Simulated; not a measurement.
**Cost against accuracy in the optics of TiSe2 (model structure)**

How far do the settings move the optical read-outs of TiSe2 (model structure)? The cell was made here by substitution or stacking, whether or not such a phase is known.

Program: an electronic-structure code. Level of theory: DFT, PBE, plane-wave PAW, default files, scalar-relativistic, independent-particle optical response without local fields. Results are calculated unless marked as measured.

## Step 1: Starting point

The cell holds 3 atoms: 2 Se and 1 Ti. Cell: a = 3.674 Å, b = 3.674 Å, c = 29.820 Å, α = 90.0°, β = 90.0°, γ = 60.0°. All S replaced by Se in a single layer of TiS2. Vacuum lies along c. The height across the vacuum is the one that the program set for its solve, not the one typed.

## Step 2: Relaxation

The structure was built or cut out here, so it is relaxed before any spectrum is computed.

This step: DFT, PBE, plane-wave PAW, default files, scalar-relativistic, relaxation.

Contents of input.yaml:

```yaml
crystal:
  lattice:
    - [3.67440297, 0.0, 0.0]
    - [1.83734169, 3.18204537, 0.0]
    - [0.0, 0.0, 18.80506101]
  atoms:
    - { symbol: Se, position: [0.33278501, 0.33278501, 0.58002512] }
    - { symbol: Se, position: [0.66604039, 0.66604039, 0.41997488] }
    - { symbol: Ti, position: [0.0, 0.0, 0.50009114] }
  periodic: [true, true, false]
kpoints:
  mp_grid: { grid: [8, 8, 1] }
scf:
  occupations: { method: fermi_dirac, width: 0.05 }
hamiltonian:
  xc: pbe
  pseudopotentials: { kind: paw }
output:
  forces: true
  stress: true
relax:
  f_tol: 0.02
  max_steps: 50
  cell: {}
```

Command:

```sh
> dft run input.yaml --threads 4 --pin off --max-ram 8192MiB --backend cpu --events-out ev --progress --plain --runs-dir out
```

Numbers of over 12 decimals in the logs are rounded to 6 here.

Log:

```text
[...]
F+E_penalty+E_count = -13441.19444447 eV   max|allowed force component| = 2.710e-3 eV/Å   (the final SCF, on the basis selected at the relaxed cell)
  cell:  # Å, volume = 323.5686 Å³
    - [3.539703, -8.874107653820025e-5, 0]
    - [1.769910, 3.065439, 0]
    - [0, 0, 29.819509]
  atoms:
    - { symbol: Se, position: [0.332938, 0.332938, 0.367263] }
    - { symbol: Se, position: [0.666267, 0.666267, 0.263405] }
    - { symbol: Ti, position: [-0.000380409, -0.000380409, 0.315334] }
[key lines of the parts left out:]
SCF converged after 7 iterations
Free energy (F): -13441.194444 eV
Fermi energy:    -5.373129 eV
P = ½ c Tr σ = -0.0060 N/m
```

Run time: 13 s. Hardware: 4 threads of Intel Xeon 6975P-C (Granite Rapids), shared host; peak memory 0.76 GiB.

With the open boundary the program solves in a cell lengthened to 29.8 Å along the normal; volumes below are of that cell.

The steps of the relaxation:

```csv
step,energy less that of the first step (eV),largest force component (eV/Å),volume (Å³)
1,0.0000,0.1094,348.65
2,-0.0731,0.1044,327.94
3,-0.0700,0.2740,322.85
4,-0.0762,0.0106,325.43
5,-0.0767,0.0029,323.57
6*,-0.0763,0.0027,323.57
```

Relaxation steps marked * repeat the geometry before them on a plane-wave basis chosen anew for their cell, so energy and pressure can jump there. Relaxation step 3 was tried and not accepted.

Forces are held to the 2 operations that the run works with; a distortion that breaks them can't arise in this run.

```
cell as run  before  after  change
      a (Å)   3.674  3.540  -3.7 %
      b (Å)   3.674  3.540  -3.7 %
```

The atoms that moved most (Å, along periodic axes as changes of fractional coordinates times the final cell, across vacuum about the mean position):

| atom | dx | dy | dz | length |
| --- | --- | --- | --- | --- |
| Se1 | 0.001 | 0.000 | 0.044 | 0.044 |
| Se2 | 0.001 | 0.001 | -0.043 | 0.043 |

Final coordinates:

```cif
data_structure
_symmetry_space_group_name_H-M 'P 1'
_symmetry_Int_Tables_number 1
_cell_length_a 3.5397
_cell_length_b 3.5397
_cell_length_c 29.8195
_cell_angle_alpha 90.000
_cell_angle_beta 90.000
_cell_angle_gamma 60.000
_cell_volume 323.57
loop_
_atom_site_label
_atom_site_type_symbol
_atom_site_fract_x
_atom_site_fract_y
_atom_site_fract_z
_atom_site_occupancy
Se1 Se 0.33294 0.33294 0.36726 1
Se2 Se 0.66627 0.66627 0.26340 1
Ti3 Ti 0.99962 0.99962 0.31533 1
```

The relaxation ends with a largest force component of 0.0027 eV/Å.

## Step 3: Spectrum

The spectrum is a sum over vertical transitions between filled and empty bands at the fixed density, so many empty bands are needed.

This step: DFT, PBE, plane-wave PAW, default files, scalar-relativistic, independent-particle optical response without local fields.

Contents of input.yaml:

```yaml
crystal:
  lattice:
    - [3.539703269, -8.87411e-05, 0.0]
    - [1.7699098497, 3.0654393428, 0.0]
    - [0.0, 0.0, 18.1]
  atoms:
    - { symbol: Se, position: [0.3329384379, 0.3329384379, 0.5855519987] }
    - { symbol: Se, position: [0.6662673709, 0.6662673709, 0.4144480013] }
    - { symbol: Ti, position: [-0.0003804089, -0.0003804089, 0.5000005847] }
kpoints:
  mp_grid: { grid: [11, 11, 1] }
scf:
  occupations: { method: fermi_dirac, width: 0.05 }
hamiltonian:
  xc: pbe
  pseudopotentials: { kind: paw }
output:
  optics:
    e_range: [0, 12]
    de: 0.05
    sigma: 0.1
    drude_damping: 0.03
    nscf_kmesh: { grid: [21, 21, 1] }
    bands: { spectra_wanted_up_to: 12 }
```

Log:

```text
[...]
Crystal: 3 atoms, lattice volume = 196.401 Å³
Basis set: ecut = 420 eV, 3775 PW (Γ)
Bands: 27, of which v1, the nominal top of the filled ones, is band 22 counted from 1 (21 counted from 0)
[...]
k-points: 36 of 121 (time reversal used)
[...]
SCF 1 converged in 9 iterations: F = -13441.192658 eV  dr2 = 2.41e-12
[...]
SCF converged after 9 iterations
Free energy (F): -13441.192658 eV
[...]
Fermi energy:    -0.417503 eV
[...]
(head of the table of spectra)
# intraband_term = drude
# n_periodic_directions = 2
# eps1_interband_at_0(xx yy zz xy xz yz) = 23.742723 23.763800 3.821637 -0.018251 -0.002036 -0.001176
# eps1_interband_at_0_completed(xx yy zz) = 23.764008 23.785085 3.842046
# k_sum = mesh_cells
# eps2_relative_error = 0.0017
# drude_weight_relative_error = 0.0104
# eps1_interband_at_0_relative_error = 0.0065
# f_sum_interband_n_eff(xx yy zz) = 18.564843 18.565551 19.018094
# f_sum_interband_n_eff_momentum_only(xx yy zz) = 16.510978 16.511089 16.932564
# fermi_ev = -0.378820
# fermi_mp_grid = 21 21 1
# fermi_mp_shift = 0 0 0
# occupation_method = fermi_dirac
# smearing_width_ev = 5e-2
# drude_damping_ev = 3e-2
# drude_plasma_energy_squared_ev2(xx yy zz xy xz yz) = 2.549357 2.548654 0.000000 0.000609 0.000000 0.000000
# drude_plasma_energy_ev(xx yy zz) = 1.596671 1.596450 0.000000
# f_sum_intraband_n_eff(xx yy zz) = 0.363129 0.363028 0.000000
# f_sum_n_eff(xx yy zz) = 18.927971 18.928580 19.018094 of n_electrons = 44.000000
```

The job ended after 48 s (4 threads; peak memory 2.4 GiB; 3.1 min of CPU time).

This step gave:

| Quantity | Value |
| --- | --- |
| strongest absorbance peak | 1.172 eV |
| peak absorbance | 18.59 % |
| bands summed | 58 |
| spectra valid up to | 17.80 eV |
| program's estimate of the k-sum error in Im epsilon | 0.17 % |
| electrons in the f-sum | 18.93 |

The absorbance of the free sheet, E ∥ x or y has structure finer than the step of the table below, so its rows give means over 0.5 eV, whole bins alone (the curve runs from 0.3 to 12 eV). Peaks (eV: height): 1.15: 18.3, 3.55: 17.6, 4.70: 13.3, 5.30: 10.1, 7.45: 8.49, 9.50: 15.8, 11.85: 10.8.

The absorbance of the free sheet, E ∥ x or y by photon energy; means over each step:

```
photon energy (eV)  absorbance of the free sheet, E ∥ x or y (%)
               1.0                                          10.6
               1.5                                          7.27
               2.0                                          3.10
               2.5                                          5.55
               3.0                                          6.23
               3.5                                          14.1
               4.0                                          11.9
               4.5                                          12.2
               5.0                                          9.28
               5.5                                          6.90
               6.0                                          4.23
               6.5                                          2.81
               7.0                                          4.27
               7.5                                          7.56
               8.0                                          8.50
               8.5                                          9.79
               9.0                                          12.0
               9.5                                          14.3
              10.0                                          13.0
              10.5                                          11.0
              11.0                                          9.82
              11.5                                          8.45
```

## Step 4: Functional LDA

Another local or semilocal functional on the same cell shows how much of the result is the choice of functional.

This step: DFT, LDA, plane-wave PAW, default files, scalar-relativistic, independent-particle optical response without local fields.

input.yaml, as its differences from that of step 3:

```diff
@@ -14,3 +14,3 @@
 hamiltonian:
-  xc: pbe
+  xc: lda
   pseudopotentials: { kind: paw }
```

Log:

```text
[...]
Crystal: 3 atoms, lattice volume = 196.401 Å³
Basis set: ecut = 420 eV, 3775 PW (Γ)
Bands: 27, of which v1, the nominal top of the filled ones, is band 22 counted from 1 (21 counted from 0)
[...]
k-points: 36 of 121 (time reversal used)
[...]
SCF 1 converged in 10 iterations: F = -13220.017197 eV  dr2 = 2.26e-13
[...]
SCF converged after 10 iterations
Free energy (F): -13220.017197 eV
[...]
Fermi energy:    -0.712964 eV
[...]
(head of the table of spectra)
# intraband_term = drude
# n_periodic_directions = 2
[...]
# eps1_interband_at_0_completed(xx yy zz) = 24.050339 24.065405 3.908412
# k_sum = mesh_cells
# eps2_relative_error = 0.0017
# drude_weight_relative_error = 0.0098
# eps1_interband_at_0_relative_error = 0.0058
# f_sum_interband_n_eff(xx yy zz) = 18.512714 18.513438 18.996634
# f_sum_interband_n_eff_momentum_only(xx yy zz) = 16.499644 16.499179 16.954261
# fermi_ev = -0.676700
# fermi_mp_grid = 21 21 1
# fermi_mp_shift = 0 0 0
# occupation_method = fermi_dirac
# smearing_width_ev = 5e-2
# drude_damping_ev = 3e-2
[...]
# drude_plasma_energy_ev(xx yy zz) = 1.659937 1.659734 0.000000
# f_sum_intraband_n_eff(xx yy zz) = 0.392476 0.392380 0.000000
# f_sum_n_eff(xx yy zz) = 18.905190 18.905818 18.996634 of n_electrons = 44.000000
```

The job ended after 42 s (4 threads; peak memory 2.5 GiB).

Numbers from this step:

```
strongest absorbance peak : 1.116 eV
peak absorbance           : 18.60 %
spectra valid up to       : 18.03 eV
electrons in the f-sum    : 18.91
```

The absorbance of the free sheet has structure finer than the step of the table below, so its rows give means over 0.25 eV, whole bins alone (the curve runs from 0.3 to 12 eV). Peaks (eV: height): base run 1.150: 18.3, 3.550: 17.6, 4.700: 13.3, 5.300: 10.1, 7.450: 8.49, 9.500: 15.8, 11.850: 10.8; functional LDA 1.100: 18.5, 3.500: 16.4, 5.250: 10.5, 7.400: 9.03, 9.450: 15.7, 11.850: 10.4.

The runs together. Absorbance of the free sheet against photon energy; means over each step:

```
photon energy (eV)  base run (%)  functional LDA (%)
              0.50          1.39                1.58
              0.75          4.40                4.76
              1.00          9.88                12.6
              1.25          14.8                12.8
              1.50          6.40                5.54
              1.75          3.75                3.49
              2.00          2.96                3.06
              2.25          3.55                4.38
              2.50          6.17                6.53
              2.75          5.66                5.62
              3.00          5.59                6.03
              3.25          8.98                9.78
              3.50          15.5                15.5
              3.75          14.7                14.0
              4.00          11.4                11.3
              4.25          11.7                12.1
              4.50          12.0                11.8
              4.75          12.1                11.7
              5.00          8.64                8.59
              5.25          9.16                9.56
              5.50          6.50                6.37
              5.75          4.70                4.49
              6.00          3.88                3.91
              6.25          4.26                4.27
              6.50          2.40                2.66
              6.75          2.91                3.62
              7.00          4.13                4.23
              7.25          6.66                7.12
              7.50          8.04                8.44
              7.75          6.46                7.37
              8.00          8.99                9.16
              8.25          9.53                9.86
              8.50          9.52                9.55
              8.75          11.1                11.4
              9.00          12.2                12.0
              9.25          12.4                12.5
              9.50          15.2                15.1
              9.75          13.5                12.9
             10.00          12.7                12.1
             10.25          13.0                12.4
             10.50          10.7                10.1
             10.75          9.88                9.81
             11.00          9.84                9.59
             11.25          9.52                8.99
             11.50          8.05                7.95
             11.75          9.39                9.23
```

The strongest peak goes from 1.17 to 1.12 eV, at about the same cost.

## Step 5: Sum at the mesh points, 20×20×1

How good is the plain sum over mesh points?

This step: DFT, PBE, plane-wave PAW, default files, scalar-relativistic, independent-particle optical response without local fields.

input.yaml, as its differences from that of step 4:

```diff
@@ -14,3 +14,3 @@
 hamiltonian:
-  xc: lda
+  xc: pbe
   pseudopotentials: { kind: paw }
@@ -22,3 +22,4 @@
     drude_damping: 0.03
-    nscf_kmesh: { grid: [21, 21, 1] }
+    nscf_kmesh: { grid: [20, 20, 1] }
+    kdotp_interpolation: "off"
     bands: { spectra_wanted_up_to: 12 }
```

Log:

```text
[...]
Crystal: 3 atoms, lattice volume = 196.401 Å³
Basis set: ecut = 420 eV, 3775 PW (Γ)
Bands: 27, of which v1, the nominal top of the filled ones, is band 22 counted from 1 (21 counted from 0)
[...]
k-points: 36 of 121 (time reversal used)
[...]
SCF 1 converged in 9 iterations: F = -13441.192658 eV  dr2 = 2.41e-12
[...]
SCF converged after 9 iterations
Free energy (F): -13441.192658 eV
[...]
Fermi energy:    -0.417503 eV
[...]
(head of the table of spectra)
# intraband_term = drude
# n_periodic_directions = 2
[...]
# eps1_interband_at_0_completed(xx yy zz) = 22.706898 22.709979 3.842457
# k_sum = mesh_points (output.optics.kdotp_interpolation: off)
# f_sum_interband_n_eff(xx yy zz) = 18.539785 18.539797 19.014520
# f_sum_interband_n_eff_momentum_only(xx yy zz) = 16.488557 16.488569 16.931168
# fermi_ev = -0.376798
# fermi_mp_grid = 20 20 1
# fermi_mp_shift = 0 0 0
# occupation_method = fermi_dirac
# smearing_width_ev = 5e-2
# intraband_participation_number = 12.356894 of 400 mesh points
# intraband_mesh_spread = 1.215545
# drude_damping_ev = 3e-2
[...]
# drude_plasma_energy_ev(xx yy zz) = 1.785129 1.785128 0.000000
# intraband_mesh_error_estimate(xx yy zz lowest highest) = +0.140354 +0.088309 none +0.064032 +0.168284
# f_sum_intraband_n_eff(xx yy zz) = 0.453909 0.453909 0.000000
# f_sum_n_eff(xx yy zz) = 18.993694 18.993706 19.014520 of n_electrons = 44.000000
```

Wall time 24 s (4 threads); peak memory 1.8 GiB.

Numbers from this step:

| Property | Result |
| --- | --- |
| spectra valid up to | 17.84 eV |
| electrons in the f-sum | 18.99 |

The sum runs over mesh points 0.10 Å⁻¹ apart with no interpolation, so peaks are partly noise of the mesh, and the Drude plasma energy, a sum over the Fermi surface, isn't converged.

The absorbance of the free sheet has structure finer than the step of the table below, so its rows give means over 0.25 eV, whole bins alone (the curve runs from 0.3 to 12 eV). Peaks (eV: height): base run 1.150: 18.3, 3.550: 17.6, 4.700: 13.3, 5.300: 10.1, 7.450: 8.49, 9.500: 15.8, 11.850: 10.8; sum at the mesh points, 20×20×1 1.100: 16.2, 1.400: 14.5, 3.600: 17.8, 4.600: 13.8, 8.800: 13.9, 9.600: 16.3, 10.000: 14.4.

The runs together. The absorbance of the free sheet by photon energy; means over each step:

| photon energy (eV) | base run (%) | sum at the mesh points, 20×20×1 (%) |
| --- | --- | --- |
| 0.50 | 1.39 | 1.02 |
| 0.75 | 4.40 | 5.04 |
| 1.00 | 9.88 | 10.3 |
| 1.25 | 14.8 | 12.8 |
| 1.50 | 6.40 | 8.65 |
| 1.75 | 3.75 | 2.35 |
| 2.00 | 2.96 | 3.56 |
| 2.25 | 3.55 | 3.46 |
| 2.50 | 6.17 | 6.11 |
| 2.75 | 5.66 | 5.58 |
| 3.00 | 5.59 | 5.81 |
| 3.25 | 8.98 | 8.72 |
| 3.50 | 15.5 | 15.7 |
| 3.75 | 14.7 | 14.7 |
| 4.00 | 11.4 | 11.0 |
| 4.25 | 11.7 | 12.4 |
| 4.50 | 12.0 | 11.6 |
| 4.75 | 12.1 | 12.0 |
| 5.00 | 8.64 | 8.68 |
| 5.25 | 9.16 | 9.18 |
| 5.50 | 6.50 | 6.44 |
| 5.75 | 4.70 | 4.61 |
| 6.00 | 3.88 | 4.02 |
| 6.25 | 4.26 | 4.19 |
| 6.50 | 2.40 | 2.53 |
| 6.75 | 2.91 | 2.68 |
| 7.00 | 4.13 | 4.41 |
| 7.25 | 6.66 | 6.57 |
| 7.50 | 8.04 | 7.80 |
| 7.75 | 6.46 | 6.93 |
| 8.00 | 8.99 | 8.54 |
| 8.25 | 9.53 | 9.75 |
| 8.50 | 9.52 | 9.39 |
| 8.75 | 11.1 | 11.5 |
| 9.00 | 12.2 | 11.6 |
| 9.25 | 12.4 | 13.0 |
| 9.50 | 15.2 | 14.7 |
| 9.75 | 13.5 | 13.2 |
| 10.00 | 12.7 | 13.6 |
| 10.25 | 13.0 | 12.1 |
| 10.50 | 10.7 | 10.7 |
| 10.75 | 9.88 | 10.3 |
| 11.00 | 9.84 | 10.2 |
| 11.25 | 9.52 | 8.91 |
| 11.50 | 8.05 | 8.12 |
| 11.75 | 9.39 | 8.97 |

## Step 6: A changed input

In this try the input is made faulty on purpose, to show what that does.

input.yaml, the sections that differ from step 5:

```yaml
scf:
  occupations: { method: fermi_dirac, width: 0.05 }
  max_iter: 60
output:
  optics:
    e_range: [20, 0]
    de: 0.05
    sigma: 0.1
    drude_damping: 0.03
    nscf_kmesh: { grid: [21, 21, 1] }
    bands: { spectra_wanted_up_to: 12 }
# crystal, kpoints, hamiltonian: as in step 5
```

Log:

```text
Error: invalid value for `output.optics.e_range`: [20, 0] eV must be finite with min < max
```

Wall time 0.06 s (4 threads); peak memory 0.1 GiB.

The run ended with an error.

The program's message: “Error: invalid value for `output.optics.e_range`: [20, 0] eV must be finite with min < max”

The change that led to it: output.optics.e_range = [20, 0].

The base run's input doesn't have this fault.

(Part 1 of 2 ends here.)

[Logs are printed without paths, hosts, clocks, repeated set-up lines and the standing remarks that a program may print on its own settings, such as how far it seeks lower states.]

[Hosts, paths, dates, database ids (printed as entryN), source tags and the programs' standing remarks are cut or masked in the printed files.]
